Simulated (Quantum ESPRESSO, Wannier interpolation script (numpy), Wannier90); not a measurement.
# TiAg: anisotropy of the anomalous Hall effect, part 2 of 3

Aim: see how the Hall vector of TiAg follows the direction of the moments.

Quantum ESPRESSO and Wannier90; PBE, plane waves, spinors with spin–orbit coupling; Wannier interpolation.

So far. Step 2 (The state with spin–orbit coupling, Quantum ESPRESSO): The run ends ferromagnetic, in the typed pattern.

**6. Interpolation on dense meshes**

Level of this step: Wannier interpolation of PBE plane-wave DFT on spinors with spin-orbit coupling, PseudoDojo norm-conserving fully relativistic potentials; rigid bands, intrinsic parts; majority spin along the axis (Wannier interpolation script (numpy)).

Now the model is summed over the zone. Several meshes show the convergence; the finer ones use the symmetry of the state to skip equivalent points.

A script takes Wannier90's subspace and gauge as they are, with no iterations of its own, and reads the exact spin matrices. Pairs of states closer than 0.02 eV are damped in the spin and orbital sums (the key broadening serves the optics alone). Meshes are rounded to multiples of the Wannier mesh, and the results are averaged over the point group, which imposes its zeros and equalities. The key l_leaves_out drops the listed p shells from the orbital operator. Vectors are given as (σ_yz, σ_zx, σ_xy). The axis is that of the majority spin, which the programs print as a positive magnetization (up less down electrons); the magnetic moment of electrons points against their spin, so papers that count along it give the other sign.

The input, berry.in:

```
seed = w
model = wannier90
reduce_mesh = true
fermi_energy = 15.63687
temperature = 300
threads = 4
electrons = 15
moments = 0.000 0.000 0.774  0.000 -0.000 0.065
meshes = 35 35 28  70 70 56  105 105 84
outer_window = 8.01 55.26
frozen_window = 8.01 18.64
l_leaves_out = 2 5  # p shells of the metals
broadening = 0.05
plane = -0.5 -0.0 -0.5  1 0 0  0 0 1
plane_points = 61
node_window = 0.2
node_mesh = 14
```

Command:

```console
$ python berry.py berry.in
```

The log of the run:

```text
Wannier interpolation of Berry-phase quantities

 bands 74, functions 36, k-points 100 (5 5 4), neighbours 6
 states in the outer window: 64 to 73; frozen: 19 to 24
 subspace: Omega_I = 27.0605 A^2 [...]; least singular value of the projections 1.72e-01; [...]; share on the trial orbitals 0.9944
 total spread 46.9180 A^2
   n      centre (A)                     spread (A^2)
   1    1.4510    1.4510    2.0385     2.1038
   2    1.4510    1.4510    2.0385     2.1198
   3    1.4510    1.4510    2.0385     2.1972
   4    1.4510    1.4510    2.0385     2.2371
   5    1.4510    1.4510    2.0385     2.1058
   6    1.4510    1.4510    2.0385     2.1246
[...]
sums are averaged over 16 operations of the point group (8 with time reversal)
 Fermi level of the model for 15 electrons at 300 K: 15.6959 eV (+59 meV from the typed one)
 model ready after 14 s

 anomalous Hall conductivity at the Fermi level (S/cm)
   mesh            T = 0: yz          zx          xy    |  T: yz          zx          xy       seconds   points summed
   35   35   28          0.0         0.0       -18.4  |         0.0         0.0        10.1      26.1     34300
   70   70   56          0.0         0.0        -3.2  |         0.0         0.0        -0.4      21.2     28800
  105  105   84          0.0         0.0        16.7  |         0.0         0.0        30.9      52.9     72600
 mesh 35 35 28: spin Hall z:xy x:yz y:zx     -14.0     362.1     229.7; orbital    2523.9    2181.9    2162.8; Nernst   0.000   0.000   0.278
 mesh 70 70 56: spin Hall z:xy x:yz y:zx     -13.7     335.7     234.0; orbital    2525.4    2197.5    2160.3; Nernst   0.000   0.000   0.031
 mesh 105 105 84: spin Hall z:xy x:yz y:zx     -12.5     335.3     226.2; orbital    2526.0    2176.1    2160.5; Nernst   0.000   0.000   0.511
 largest part removed by the averaging on the shifted mesh 35 35 28 (noise of model and mesh): ahc 1, shc 22, ohc 48

 at the Fermi level, T = 300 K: states below 15.000, density of states 1.963 /eV a cell
 anomalous Nernst conductivity yz zx xy (A/(m K)):     0.000     0.000     0.511
 plasma energies xx yy zz (eV):    5.363    5.363    5.089
 spin moment of the model (muB):    0.000    0.000    0.990
 orbital moment about the atoms (muB):   0.0000   0.0000  -0.0128
 spin Hall conductivity ((hbar/e) S/cm); rows current, columns field
   x         0.0        0.0        0.0
             0.0        0.0      335.3
             0.0     -226.2        0.0
   y         0.0        0.0     -335.3
             0.0        0.0        0.0
           226.2        0.0        0.0
   z         0.0      -12.5        0.0
            12.5        0.0        0.0
             0.0        0.0        0.0
 orbital (atom-centred) Hall conductivity ((hbar/e) S/cm); rows current, columns field
   x         0.0        0.0        0.0
             0.0        0.0     2176.1
             0.0    -2160.5        0.0
   y         0.0        0.0    -2176.1
             0.0        0.0        0.0
          2160.5        0.0        0.0
   z         0.0     2526.0        0.0
         -2526.0        0.0        0.0
             0.0        0.0        0.0
[...]
curvature map on 61 x 61 points: largest |Omega| x y z (A^2)       52.5        0.0       34.2

 touching points of neighbouring bands within 0.2 eV: 40 found (16 s; the search isn't exhaustive)
    k (fractional)              lower band  E-EF (eV)  Chern number
  -0.2799   0.2094  -0.1950       14      -0.143 line or unresolved
   0.2094  -0.2799  -0.1950       14      -0.143 line or unresolved
  -0.2446  -0.2446   0.1941       14      -0.116 line or unresolved
   0.4363   0.1609   0.0000       15      -0.164 line or unresolved
   0.1609   0.4363   0.0000       15      -0.164 line or unresolved
  -0.3378  -0.2096  -0.5000       15       0.164 line or unresolved
  -0.2096  -0.3378  -0.5000       15       0.164 line or unresolved
  -0.2799  -0.2094  -0.1950       14      -0.143 line or unresolved
  -0.2094  -0.2799  -0.1950       14      -0.143 line or unresolved
   0.1838  -0.4219   0.1035       15      -0.004 line or unresolved
  -0.4219   0.1838   0.1035       15      -0.004 line or unresolved
  -0.1961  -0.4187   0.0000       15       0.049 line or unresolved
  -0.4187  -0.1961   0.0000       15       0.049 line or unresolved
   0.2229  -0.0522   0.0000       14      -0.101 line or unresolved
  -0.0522   0.2229   0.0000       14      -0.101 line or unresolved
   0.2244   0.0948   0.0000       14      -0.070 line or unresolved
   0.0948   0.2244   0.0000       14      -0.070 line or unresolved
  -0.4219   0.1838  -0.1035       15      -0.004 line or unresolved
   0.1838  -0.4219  -0.1035       15      -0.004 line or unresolved
  -0.2446  -0.2446  -0.1941       14      -0.116 line or unresolved
  -0.2094   0.2799  -0.1950       14      -0.143 line or unresolved
   0.2799  -0.2094  -0.1950       14      -0.143 line or unresolved
  -0.2158  -0.1944   0.0000       14       0.041 line or unresolved
  -0.4067   0.1832   0.0000       16       0.151 line or unresolved
   0.1832  -0.4067   0.0000       16       0.151 line or unresolved
   0.2094   0.2799   0.1950       14      -0.143 line or unresolved
   0.2799   0.2094   0.1950       14      -0.143 line or unresolved
   0.2653  -0.2241   0.1944       14      -0.125 line or unresolved
  -0.2241   0.2653   0.1944       14      -0.125 line or unresolved
   0.2794   0.2099  -0.1950       14      -0.143 line or unresolved
   0.2099   0.2794  -0.1950       14      -0.143 line or unresolved
  -0.1838   0.4219  -0.1035       15      -0.004 line or unresolved
   0.4219  -0.1838  -0.1035       15      -0.004 line or unresolved
   0.1672  -0.4140  -0.5000       15      -0.112 line or unresolved
  -0.4140   0.1672  -0.5000       15      -0.112 line or unresolved
   0.2446  -0.2446  -0.1941       14      -0.116 line or unresolved
  -0.2446   0.2446  -0.1941       14      -0.116 line or unresolved
  -0.1932   0.3691   0.5000       15       0.068 line or unresolved
   0.3691  -0.1932   0.5000       15       0.068 line or unresolved
  -0.2799   0.2094   0.1950       14      -0.143 line or unresolved

 done after 137 s
```

It took 2.3 min on 4 threads of Arm Neoverse V1, shared host; peak memory 0.45 GiB; 7.7 min of CPU time.

Counting electrons on the dense mesh moves the Fermi energy by +59 meV from the typed one; the mesh and smearing of the self-consistent run and the miss of the model all enter. All sums of the script use the moved value.

The model follows the run's bands within 1.5 eV of the Fermi energy to 15 meV r.m.s. and 72 meV at worst, inside the 50 and 400 meV that were set as limits.

On the meshes from coarse to fine the Hall conductivity along the spin axis at 300 K reads 10, 0 and 31 S/cm. The last step changes it by about 101 %, so the sum is not converged.

On the meshes from coarse to fine the spin Hall component z:xy at 300 K reads -14, -14 and -12 (hbar/e) S/cm. The value is small, and the last step changes it by about 1.

T = 300 K, mesh [105, 105, 84]. Table of anomalous Hall conductivity, xy by shift of the Fermi energy, zero at the neutral filling:

shift of the Fermi energy (eV), anomalous Hall conductivity, xy (S/cm) and a bar from the least value:
```
    -1.50        -43 #############
    -1.40       -116 #########
    -1.35       -172 ######
    -1.25       -264 #
    -1.20       -278 
    -1.10       -207 ####
    -1.00        -66 ###########
    -0.95         24 ################
    -0.85        244 ############################
    -0.75        237 ############################
    -0.70        165 ########################
    -0.60        131 ######################
    -0.55        116 #####################
    -0.45        129 ######################
    -0.35         64 ##################
    -0.30         72 ###################
    -0.20         55 ##################
    -0.10         56 ##################
    -0.05         70 ###################
     0.00         31 #################
     0.05          7 ###############
     0.10         18 ################
     0.20         25 ################
     0.30         15 ################
     0.35         35 #################
     0.45         98 ####################
     0.55         85 ####################
     0.60         85 ####################
     0.70          3 ###############
     0.75        -26 ##############
     0.85       -105 #########
     0.95        -44 #############
     1.00         -9 ###############
     1.10         -1 ###############
     1.20        100 ####################
     1.25         52 ##################
     1.35        210 ##########################
     1.40        277 ##############################
     1.50         92 ####################
```

T = 300 K, mesh [105, 105, 84]. Table of spin Hall conductivity, z:xy by shift of the Fermi energy, zero at the neutral filling:

```
shift of the Fermi energy (eV)  spin Hall conductivity, z:xy ((hbar/e) S/cm)
                         -1.50                                          62.3
                         -1.35                                          93.1
                         -1.20                                           194
                         -1.05                                           230
                         -0.95                                           245
                         -0.80                                           289
                         -0.65                                           221
                         -0.50                                           200
                         -0.35                                           111
                         -0.20                                          29.3
                         -0.05                                           2.3
                          0.00                                         -12.5
                          0.05                                         -23.8
                          0.20                                         -42.8
                          0.35                                         -42.9
                          0.50                                         -41.3
                          0.65                                         -57.7
                          0.80                                          19.6
                          0.95                                          -6.8
                          1.05                                         -58.6
                          1.20                                         -89.9
                          1.35                                         -30.5
                          1.50                                         -14.2
```

**7. SCF on spinors, Quantum ESPRESSO**

The moments are set along another axis, and the chain is run anew.

Starting order: parallel moments, majority spin along (1.00, 0.00, 0.00).

The input, scf.in:

```
&control
  calculation = 'scf', prefix = 'w', outdir = './tmp', pseudo_dir = './pseudo'
/
&system
  ibrav = 0, nat = 2, ntyp = 2
  ecutwfc = 71
  occupations = 'smearing', smearing = 'fd', degauss = 0.003675
  nbnd = 55
  noncolin = .true., lspinorb = .true.
  starting_magnetization(1) = 0.125, angle1(1) = 90.0000, angle2(1) = 0.0000
/
&electrons
  conv_thr = 1e-09, mixing_beta = 0.4, mixing_mode = 'plain', electron_maxstep = 100
/
CELL_PARAMETERS angstrom
 2.90200000 0.00000000 0.00000000
 0.00000000 2.90200000 0.00000000
 0.00000000 0.00000000 4.07700000
ATOMIC_SPECIES
 Ti 1.0 Ti.upf
 Ag 1.0 Ag.upf
ATOMIC_POSITIONS crystal
 Ti 0.50000000 0.50000000 0.50000000
 Ag 0.00000000 0.00000000 0.00000000
K_POINTS automatic
 7 7 5 0 0 0
```

Command:

```console
$ OMP_NUM_THREADS=1 mpirun -n 4 pw.x -nk 4 -in scf.in > scf.out
```

The log of the run:

```text
[excerpt: banner, timings and solver notes left out]
[banner, memory and clock lines left out]
     bravais-lattice index     =            0
     lattice parameter (alat)  =       5.4840  a.u.
     unit-cell volume          =     231.7033 (a.u.)^3
     number of atoms/cell      =            2
     number of atomic types    =            2
     number of electrons       =        31.00
[...]
xc contribution           =     -63.75967998 Ry
     ewald contribution        =    -291.86306853 Ry
     total magnetization       =     1.06     0.00     0.00 Bohr mag/cell
     absolute magnetization    =     1.06 Bohr mag/cell
     convergence has been achieved in  13 iterations
     XML data file, charge density, pseudopotentials, collected wavefunctions
                                        0.00s GPU  (     608 calls)
                                        0.00s GPU  (     608 calls)
[key lines of the parts left out:]
!    total energy              =    -428.69240462 Ry
the Fermi energy is    15.6380 ev
```

Run time: 64 s. Hardware: 4 MPI ranks; 4.3 min of CPU time.

This step gave:

| Quantity | Value |
| --- | --- |
| Fermi energy | 15.64 eV |
| magnetization | 1.06, 0, 0 μB |
| absolute magnetization | 1.06 μB |

The run ends ferromagnetic, in the typed pattern.

**8. Wannier90**

Wannier90 is run for this member, with no localisation steps.

The input, w.win:

```
num_wann = 36
num_bands = 74
exclude_bands = 1-16
dis_win_max = 55.26
dis_froz_max = 18.64
dis_num_iter = 40
dis_conv_tol = 1e-7
dis_mix_ratio = 0.8
num_iter = 0
conv_tol = 1e-6
conv_window = 4
num_print_cycles = 50
guiding_centres = true
spinors = true
spn_formatted = true
write_u_matrices = true
begin projections
f=0.500000,0.500000,0.500000:s;p;d
f=0.000000,0.000000,0.000000:s;p;d
end projections
begin unit_cell_cart
ang
 2.90200000 0.00000000 0.00000000
 0.00000000 2.90200000 0.00000000
 0.00000000 0.00000000 4.07700000
end unit_cell_cart
begin atoms_frac
Ti 0.50000000 0.50000000 0.50000000
Ag 0.00000000 0.00000000 0.00000000
end atoms_frac
mp_grid = 5 5 4
begin kpoints
 0.0000000000 0.0000000000 0.0000000000
 0.0000000000 0.0000000000 0.2500000000
 0.0000000000 0.0000000000 0.5000000000
 ... (the rest of the uniform mesh)
end kpoints
```

Command:

```console
$ OMP_NUM_THREADS=1 mpirun -n 4 wannier90.x w > wannier90.out
```

The log of the run:

```text
[excerpt: banners, tables of k-points and intermediate centres left out]
                                    SYSTEM
                                    ------
                              Lattice Vectors (Ang)
                    a_1     2.902000   0.000000   0.000000
                    a_2     0.000000   2.902000   0.000000
                    a_3     0.000000   0.000000   4.077000
                   Unit Cell Volume:      34.33488  (Ang^3)
                        Reciprocal-Space Vectors (Ang^-1)
                    b_1     2.165122   0.000000   0.000000
[...]
 All done: wannier90 exiting
```

Wannier90's subspace iteration was stopped at its cap, which is common practice; the check of the interpolation is the first test of the model.

Numbers from this step:

* gauge-invariant spread: 27.06 Å²
* diagonal spread: 5.38e-5 Å²
* off-diagonal spread: 19.86 Å²
* total spread: 46.92 Å²

Interpolated by postw90 (geninterp) along a path through the zone, the model misses the run's bands near the Fermi energy by 16 meV r.m.s. (72 meV at most).

[end of part 2 of 3]

[Logs and program files are shortened in this print: banners, set-up blocks, solver, clock and traceback lines can be left out without a mark of their own.]

[Logs are printed without paths, hosts, clocks, repeated set-up lines and the standing remarks that a program may print on its own settings, such as how far it seeks lower states.]

[Hosts, paths, dates, database ids (printed as entryN), source tags and the programs' standing remarks are cut or masked in the printed files.]

[Where a cell is said to come from a database of computed structures, the database is the Materials Project.]

[Lattice constants of own cells that a recipe calls measured were typed without a cited source.]

[This study's Quantum ESPRESSO runs used version 7.5.]
